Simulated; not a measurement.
# Calculated records

### Convergence of a linear-scaling basis for bare MgSe nanowire along [001] (64 atoms)

The cell holds 64 atoms: 32 Mg and 32 Se. Cell: a = 18.177 Å, b = 18.177 Å, c = 10.902 Å, α = 90.0°, β = 90.0°, γ = 90.0°. It derives from MgSe (rock-salt). square section of size parameter 4.53 A cut from rock-salt MgSe (a = 5.451 A) along [001], 2 periods, 10 A of vacuum; not relaxed, displaced by a Gaussian of 0.02 A. Vacuum lies along a and b. The structure's axis is c.

* method: Kohn-Sham DFT, PBE, PAW (set soft_2, large core), plane waves (and 2 further levels or steps)
* program: unnamed code
* settings of one run: cutoff 420 eV, 1×1×1 k-mesh, fixed occupations
* cost: 5 runs, 6.7 min in all on 4 threads of Arm Neoverse V2, shared host (the runs of this entry)
* notes: The database entry behind the starting cell differs from later determinations by our own check (0.1 to 0.3 % short, probably kX units). One k-point samples the zone, so gaps and level spacings can miss the band edges. The program’s warnings: datasets by core and xc potential rough in thin density. The geometry was built by rule, was displaced at random and isn’t relaxed at this level: its force components are 0.34 eV/Å r.m.s. Beside vacuum, support functions can miss their usual error bounds without a warning. Only the Γ point is sampled, in a cell whose periodic width is 11 Å.
* free energy per atom: -2252.0481 eV/atom
* r.m.s. force component: 0.3406 eV/Å
* spacing of highest filled and lowest empty level: 1.757 eV
* wall time of the 4 DFT runs: 6.7 min

Against plane waves at 420 eV, the forces differ by 0.43 meV/Å (0.13 %) with support functions medium. At 64 atoms the fastest of the runs at a preset level, support functions low, takes roughly 2.2 times the time of plane waves (whose run also made extra analyses, so the like-for-like ratio is larger), in 11 SCF cycles against 11.

[Hosts, paths, dates, database ids (printed as entryN), source tags and the programs' standing remarks are cut or masked in the printed files.]
